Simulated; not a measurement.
# Cost against accuracy in the optics of Rb2H2SO (model structure), part 2 of 2

How far do the settings move the optical read-outs of Rb2H2SO (model structure)? The structure is a model built here, which may or may not match a known phase. It was built so: 1 of the 2 S atoms of the cell replaced by O in the P2_1/m structure of RbHS.

DFT, PBE, plane-wave PAW, default files, scalar-relativistic, independent-particle optical response without local fields.

So far, electronic dielectric constant ε∞, mean over x, y and z (by symmetry where fewer were run): step 3 (spectrum) 2.77.

## (6) Bands for a narrow window

The geometry of step 3 again, with the band count changed.

How many empty bands does the window need?

input.yaml

```yaml
crystal:
  lattice:
    - [4.3758404219, 0.0, 0.0542500278]
    - [0.0, 4.6590477411, 0.0]
    - [-1.2429906284, 0.0, 7.0586970105]
  atoms:
    - { symbol: Rb, position: [0.7405335979, 0.75, 0.1501050709] }
    - { symbol: Rb, position: [0.1503171524, 0.25, 0.7524112427] }
    - { symbol: S, position: [0.2647563218, 0.25, 0.2825680424] }
    - { symbol: O, position: [0.6924222762, 0.75, 0.7774106126] }
    - { symbol: H, position: [0.6062341948, 0.75, 0.643783667] }
    - { symbol: H, position: [0.5457364568, 0.25, 0.3937213644] }
kpoints:
  mp_grid: { grid: [5, 5, 3] }
scf:
  occupations: { method: fixed }
hamiltonian:
  xc: pbe
  pseudopotentials: { kind: paw }
output:
  optics:
    e_range: [0, 20]
    de: 0.05
    sigma: 0.1
    nscf_kmesh: { grid: [6, 6, 4] }
    bands: { spectra_wanted_up_to: 8 }
```

The run is started by

```bash
> dft run input.yaml --threads 2 --pin off --max-ram 5120MiB --backend cpu --events-out ev --progress --plain --runs-dir out
```

Numbers of over 12 decimals in the logs are rounded to 6 here.

The program printed:

```text
[...]
Crystal: 6 atoms, lattice volume = 144.222 Å³
Basis set: ecut = 420 eV, 2819 PW (Γ)
Bands: 22, of which v1, the nominal top of the filled ones, is band 16 counted from 1 (15 counted from 0)
[...]
k-points: 24 of 75 (time reversal used)
[...]
SCF 1 converged in 10 iterations: F = -8039.509973 eV  dr2 = 1.68e-12
[...]
SCF converged after 10 iterations
Free energy (F): -8039.509973 eV
[...]
Fermi energy:    1.803806 eV
[...]
(head of the table of spectra)
# eps_inf(xx yy zz) = 2.811693 2.762347 2.749445
# eps_inf_bands = all
# eps_inf_summed_bands(xx yy zz) = 2.703740 2.645222 2.638807
# eps_inf_completed(xx yy zz) = 2.811693 2.762347 2.749445
# k_sum = mesh_cells
# eps2_relative_error = 0.0015
# eps_inf_relative_error = 0.0049
# f_sum_n_eff(xx yy zz) = 20.671622 20.159798 21.289304 of n_electrons = 32.000000
# f_sum_n_eff_momentum_only(xx yy zz) = 22.930350 22.207942 23.469234
# n_bands = 37
# n_bands_set_by = photon_energy
# valid_up_to_ev = 12.829119
# loss_band_truncation_warned_of = loss_summed_bands_xx loss_summed_bands_yy
# evaluated_top_ev = 40.700000
# all_electron_strengths = true
# band_completion = completed
# lanczos_steps = 10
# wanted_up_to_ev = 8.000000
# change_inside_cells = 0.0008 (estimated)
```

Elapsed: 48 s, on 2 threads of Intel Xeon Platinum 8488C (Sapphire Rapids), shared host; peak memory 1 GiB.

Numbers from this step:

```
electronic dielectric constant ε∞, mean over x, y and z (by symmetry where fewer were run) : 2.774
main peak of Im epsilon, first axis                                                        : 8.537 eV
bands summed                                                                               : 37
spectra valid up to                                                                        : 12.83 eV
program's estimate of the k-sum error in Im epsilon                                        : 0.15 %
electrons in the f-sum                                                                     : 20.67
```

The runs together, line E ∥ x. Im ε, E ∥ x against photon energy; read off at these points:

| photon energy (eV) | base run | bands for a narrow window |
| --- | --- | --- |
| 2.0 | 0 | 0 |
| 3.0 | 0.0873 | 0.0872 |
| 4.0 | 0.586 | 0.586 |
| 5.0 | 2.37 | 2.37 |
| 5.2 | 2.80 | 2.80 |
| 6.0 | 1.25 | 1.25 |
| 7.0 | 1.35 | 1.35 |
| 8.0 | 2.80 | 2.80 |
| 8.6 | 4.37 | 4.37 |
| 9.0 | 2.63 | 2.63 |
| 10.0 | 1.47 | - |
| 11.0 | 1.22 | - |
| 12.0 | 0.787 | - |
| 13.0 | 0.675 | - |
| 14.0 | 0.925 | - |
| 15.0 | 1.32 | - |
| 15.4 | 2.19 | - |
| 16.0 | 0.767 | - |
| 17.0 | 1.51 | - |
| 18.0 | 1.90 | - |
| 19.0 | 1.57 | - |
| 20.0 | 1.18 | - |

ε∞ stays at 2.77, the least direct gap stays at 2.91 eV and the onset stays at 3.07 eV, in 43 % of the base run's time. ε∞ holds because the program estimates the missing bands; the summed bands alone give 2.66 against 2.76.

## (7) One more variant

In this try the input is made faulty on purpose, to show what that does.

input.yaml, as its differences from that of step 6:

```diff
@@ -16,2 +16,3 @@
   occupations: { method: fixed }
+  max_iter: 60
 hamiltonian:
@@ -25,2 +26,3 @@
     nscf_kmesh: { grid: [6, 6, 4] }
-    bands: { spectra_wanted_up_to: 8 }
+    bands: auto
+    scheme: voigt
```

The program printed:

```text
Error: YAML parse error: error: line 28 column 5: unknown variant `voigt`, expected one of fermi_dirac, gaussian, methfessel_paxton
  --> <input>:28:5
   |
26 |     nscf_kmesh: { grid: [6, 6, 4] }
27 |     bands: auto
28 |     scheme: voigt
   |     ^ unknown variant `voigt`, expected one of fermi_dirac, gaussian, methfessel_paxton
```

It took 0.03 s on 2 threads; peak memory 0.03 GiB.

The run ended with an error.

The program's message: “Error: YAML parse error: error: line 28 column 5: unknown variant `voigt`, expected one of fermi_dirac, gaussian, methfessel_paxton”

The change that led to it: output.optics.scheme = "voigt".

The cure is to go back to the base run's input.

## (8) Cost and result

Missteps, static runs and runs along another axis are left out of this table.

Times are for 2 threads of Intel Xeon Platinum 8488C (Sapphire Rapids), shared host. Results by setting:

| no. | run | electronic dielectric constant ε∞, mean over x, y and z (by symmetry where fewer were run) | least direct gap on the mesh (eV) | absorption onset, first axis (α over 10⁴ cm⁻¹, or the direct gap if that lies higher) (eV) | time | memory (GiB) |
| --- | --- | --- | --- | --- | --- | --- |
| 1 | spectrum | 2.775 | 2.908 | 3.069 | 1.8 min | 1.6 |
| 2 | functional revpbe | 2.690 | 3.132 | 3.304 | 85 s | 1.6 |
| 3 | denser mesh, 8×8×6 | 2.775 | 2.908 | 3.069 | 3.4 min | 2.6 |
| 4 | bands for a narrow window | 2.774 | 2.908 | 3.069 | 48 s | 1.0 |

## (9) Summary of results

* electronic dielectric constant ε∞, mean over x, y and z (by symmetry where fewer were run) (independent particles): 2.77
* absorption onset, first axis (α over 10⁴ cm⁻¹, or the direct gap if that lies higher): 3.07 eV
* main peak of Im epsilon, first axis: 8.54 eV
* photocurrent from vertical transitions in a film 500 nm thick on a perfect mirror (two passes), AM1.5G, no front reflection, all carriers collected: 1.94 mA/cm²

ε∞, missteps apart, moves most in “functional revpbe” (-3 %). It changes by under 1 % in “bands for a narrow window” and “denser mesh, 8×8×6”. The absorption coefficient passes 10⁴ cm⁻¹ at 3.07 eV, inside the visible range. Across the runs of step 8 the electronic dielectric constant ε∞, mean over x, y and z (by symmetry where fewer were run) runs from 2.69 (functional revpbe) to 2.77 (denser mesh, 8×8×6), while the wall time spans a factor of 4.3. Excitons and phonon-assisted transitions are missing, and so are local fields; PBE gaps are as a rule too small, which pulls the onset down and ε∞ up. In the base run ε includes the program's bounded estimate of what the bands above those summed add.

[Logs are printed without paths, hosts, clocks, repeated set-up lines and the standing remarks that a program may print on its own settings, such as how far it seeks lower states.]

[Hosts, paths, dates, database ids (printed as entryN), source tags and the programs' standing remarks are cut or masked in the printed files.]
